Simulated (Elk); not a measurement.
# NaCoO2: which magnetic order is lowest, part 2 of 2

Aim: find out whether NaCoO2 carries moments, and which collinear order costs least.

Elk 11.2.3 (patched build); PBE with U = 3.50 eV on Co d; all-electron APW+lo, Dirac cores, scalar-relativistic bands.

So far. Step 2 (Order 1, typed as ferro +): After 27 cycles the largest moment stands at 2.01 μB.

### 3. Start 2: antiferro q=(0,0,1/2) +-

Another pattern of signs weighs the neighbour shells otherwise.

This order needs a doubled cell of 8 atoms. Its mesh is chosen so that both cells sample the same points.

The input, elk.in:

```
tasks
  0

xctype
  20

rgkmax
  7.0

nempty
  8

swidth
  0.001837

reducebf
  0.6

epsengy
  1e-05

maxscl
  100

lmaxi
  3

lmaxo
  10

lmaxapw
  10

spinpol
  .true.

sppath
  './'

avec
  2.72249929233 1.57183569920 9.72576867628
  -2.72249929233 1.57183569920 9.72576867628
  0.00000000000 -6.28734279717 19.45153735255

atoms
  3
  'Na.in'
  2
  0.0000000000 0.0000000000 0.0000000000   0.000000 0.000000 0.000000
  0.0000000000 0.0000000000 0.5000000000   0.000000 0.000000 0.000000
  'Co.in'
  2
  0.5000000000 0.5000000000 0.2500000000   0.000000 0.000000 -0.300000
  0.5000000000 0.5000000000 0.7500000000   0.000000 0.000000 0.300000
  'O.in'
  4
  0.2305929400 0.2305929400 0.1152964700   0.000000 0.000000 0.000000
  0.2305929400 0.2305929400 0.6152964700   0.000000 0.000000 0.000000
  0.7694070600 0.7694070600 0.3847035300   0.000000 0.000000 0.000000
  0.7694070600 0.7694070600 0.8847035300   0.000000 0.000000 0.000000

ngridk
  10 10 5

dft+u
  1 1
  2 2 0.128623 0.000000
```

Started as:

```
OMP_NUM_THREADS=16 elk
```

Numbers of over 12 decimals in the logs are rounded to 6 here.

What it wrote:

```text
┌─────────────────────────┐
│ Elk code version 11.2.3 │
└─────────────────────────┘

All units are atomic (Hartree, Bohr, etc.)

┌─────────────────────────────────────────────────┐
│ Ground-state run starting from atomic densities │
└─────────────────────────────────────────────────┘

Lattice vectors :
   2.722499292       1.571835699       9.725768676
  -2.722499292       1.571835699       9.725768676
   0.000000000      -6.287342797       19.45153735

Species : 1 (Na)
 muffin-tin radius :    2.200000000
 atomic positions (lattice), magnetic fields (Cartesian) :
  1 :   0.00000000  0.00000000  0.00000000    0.00000000  0.00000000  0.00000000
  2 :   0.00000000  0.00000000  0.50000000    0.00000000  0.00000000  0.00000000

Species : 2 (Co)
 muffin-tin radius :    2.060203439
 atomic positions (lattice), magnetic fields (Cartesian) :
  1 :   0.50000000  0.50000000  0.25000000    0.00000000  0.00000000 -0.30000000
  2 :   0.50000000  0.50000000 -0.25000000    0.00000000  0.00000000  0.30000000

Species : 3 (O)
 muffin-tin radius :    1.545152579
 atomic positions (lattice), magnetic fields (Cartesian) :
  1 :   0.23059294  0.23059294  0.11529647    0.00000000  0.00000000  0.00000000
  2 :   0.23059294  0.23059294 -0.38470353    0.00000000  0.00000000  0.00000000
  3 :  -0.23059294 -0.23059294  0.38470353    0.00000000  0.00000000  0.00000000
  4 :  -0.23059294 -0.23059294 -0.11529647    0.00000000  0.00000000  0.00000000

Total number of atoms per unit cell :    8
Total muffin-tin volume :    224.2720074
 ratio of muffin-tin to unit cell volume :   0.4490502730

Spin treatment :
 spin-polarised
 global magnetic field (Cartesian) :    0.000000000       0.000000000       0.000000000
 collinear magnetisation in z-direction

Number of Bravais lattice symmetries :    4
Number of crystal symmetries         :    8
Crystal has inversion symmetry
Real symmetric eigensolver will be used

k-point grid :     10    10     5
k-point offset :    0.000000000       0.000000000       0.000000000
k-point set is reduced with full crystal symmetry group
Total number of k-points :      141

Muffin-tin radius times maximum |G+k| :    7.000000000
 using average radius
Maximum |G+k| for APW functions       :    3.809260220
Maximum (1/2)|G+k|²                   :    7.255231712
Maximum |G| for potential and density :    12.00000000
Constant for pseudocharge density :    7
 order of it for each species :   14  14  14
 order of it for pair densities of each species (exact exchange by exxq0 0: 18) :   14  12   5
Radial integration step length :    1

G-vector grid sizes :     40    40    80
Number of G-vectors :    14581

Maximum angular momentum used for
 APW functions            :   10
 outer part of muffin-tin :   10

Number of empty states         :     64
Total number of valence states :    202
Total number of core states    :     36

Third-order local-orbitals added for an l without core states : T
Total number of local-orbitals :     98

Exchange-correlation functional :     20     0     0
 Perdew-Burke-Ernzerhof, Phys. Rev. Lett. 77, 3865 (1996)
 gradient requirement :    1
 generalised gradient approximation (GGA)

DFT+U calculation
 fully localised limit (FLL)
 see Phys. Rev. B 52, R5467 (1995)
 species : 2 (Co), l = 2, U =   0.12862300, J =   0.00000000

Smearing type :    3
 Fermi-Dirac
Smearing width :   0.1837000000E-02
Effective electronic temperature (K) :    580.0787206

Mixing type :    3
 Broyden mixing, J. Phys. A: Math. Gen. 17, L317 (1984)

Kohn-Sham potential initialised from atomic data

┌──────────────────────────────┐
│ Self-consistent loop started │
└──────────────────────────────┘

[... earlier loops left out ...]

┌──────────────────┐
│ Loop number : 67 │
└──────────────────┘

[key lines of the parts left out:]
total energy                :     -3412.6772503479
```

Run time: 85 min. Hardware: 16 threads of Arm Neoverse V2, shared host; peak memory 2.5 GiB.

The run was cut off at its time limit.

It was cut off while still iterating. More time helps where the residual falls; where it has stalled, the mixing must change.

After 66 loops the RMS change of the potential stands at 6e-05 Ha, and it does not fall steadily.

### 4. Start 3: no spin polarisation

This run holds no moments, which gives a state to set the others against.

The input, elk.in:

```
tasks
  0

xctype
  20

rgkmax
  7.0

nempty
  8

swidth
  0.001837

epsengy
  1e-05

maxscl
  100

lmaxi
  3

lmaxo
  10

lmaxapw
  10

sppath
  './'

avec
  2.72249929233 1.57183569920 9.72576867628
  -2.72249929233 1.57183569920 9.72576867628
  0.00000000000 -3.14367139859 9.72576867628

atoms
  3
  'Na.in'
  1
  0.0000000000 0.0000000000 0.0000000000   0.000000 0.000000 0.000000
  'Co.in'
  1
  0.5000000000 0.5000000000 0.5000000000   0.000000 0.000000 0.000000
  'O.in'
  2
  0.2305929400 0.2305929400 0.2305929400   0.000000 0.000000 0.000000
  0.7694070600 0.7694070600 0.7694070600   0.000000 0.000000 0.000000

ngridk
  10 10 10

dft+u
  1 1
  2 2 0.128623 0.000000
```

Started as:

```
OMP_NUM_THREADS=16 elk
```

What it wrote:

```text
Warning(init1): few empty states an atom for a second variation :    8.000000000
 they are its basis, with spin, DFT+U, afieldc (12 by default), in Hartree-Fock and RDMFT; 30 and more for pressures
Warning(gndstate): core states of species 2 leak from the muffin-tin :   0.2630605878E-02

--- INFO.OUT ---
┌─────────────────────────┐
│ Elk code version 11.2.3 │
└─────────────────────────┘

All units are atomic (Hartree, Bohr, etc.)

┌─────────────────────────────────────────────────┐
│ Ground-state run starting from atomic densities │
[...]
species : 2 (Co)
   atom 1                    :    25.40748749     (  0.2630605878E-02)
  species : 3 (O)
   atom 1                    :    7.004725804     ( -0.5064980613E-07)
   atom 2                    :    7.004725804     ( -0.5064980613E-07)
 total in muffin-tins        :    49.58278787
 total calculated charge     :    53.99736909
 total charge                :    54.00000000
 error                       :   0.2630908176E-02

┌──────────────────────────────┐
│ Self-consistent loop stopped │
└──────────────────────────────┘

Warning : core states of species 2 leak from the muffin-tin :   0.2630605878E-02

Wrote STATE.OUT

[key lines of the parts left out:]
total energy                :     -1706.3723097712
```

The job ended after 82 s (16 threads; peak memory 1.1 GiB).

Read from the output:

```yaml
density_of_states_at_the_fermi_level: 2.02e-9 states/eV/cell
final_state: non-magnetic (no spin polarisation)
```

It lies 777 meV a seeded atom under the first start.

### 5. The states side by side

These are free energies at a smearing of 0.05 eV, so its entropy term is in the differences. They are divided by the number of seeded atoms, so that cells of unlike size compare. Wavevectors q in the names are fractions of the reciprocal vectors of the first run's cell.

Orders:

```
               start    final state  typed order kept  energy over the lowest (meV a seeded atom)  largest sphere moment (μB)  net moment (μB a primitive cell)  DOS at the Fermi level (states/eV a primitive cell)  mesh matched  CPU time (s)
             ferro +  ferromagnetic               yes                                       776.5                       2.009                                 2                                                2.219           yes          4529
no spin polarisation   non-magnetic                 -                                           0                           0                                 0                                                    0           yes          1002
```

### 6. Summary of results

```json
{
  "lower run": "without moments",
  "largest site moment": "0 μB",
  "next state": "ferromagnetic, 777 meV a seeded atom higher"
}
```

No opposed order could be compared. The parallel start holds moments up to 2.01 μB. The next state costs 777 meV a seeded atom. 1 start gave no converged result and is missing from the ranking; a lower order may hide there. No antiferromagnetic order was obtained, so the session says nothing on how the moments order.

[Logs and program files are shortened in this print: banners, set-up blocks, solver, clock and traceback lines can be left out without a mark of their own.]

[Logs are printed without paths, hosts, clocks, repeated set-up lines and the standing remarks that a program may print on its own settings, such as how far it seeks lower states.]

[Hosts, paths, dates, database ids (printed as entryN), source tags and the programs' standing remarks are cut or masked in the printed files.]

[Where a cell is said to come from a database of computed structures, the database is the Materials Project.]
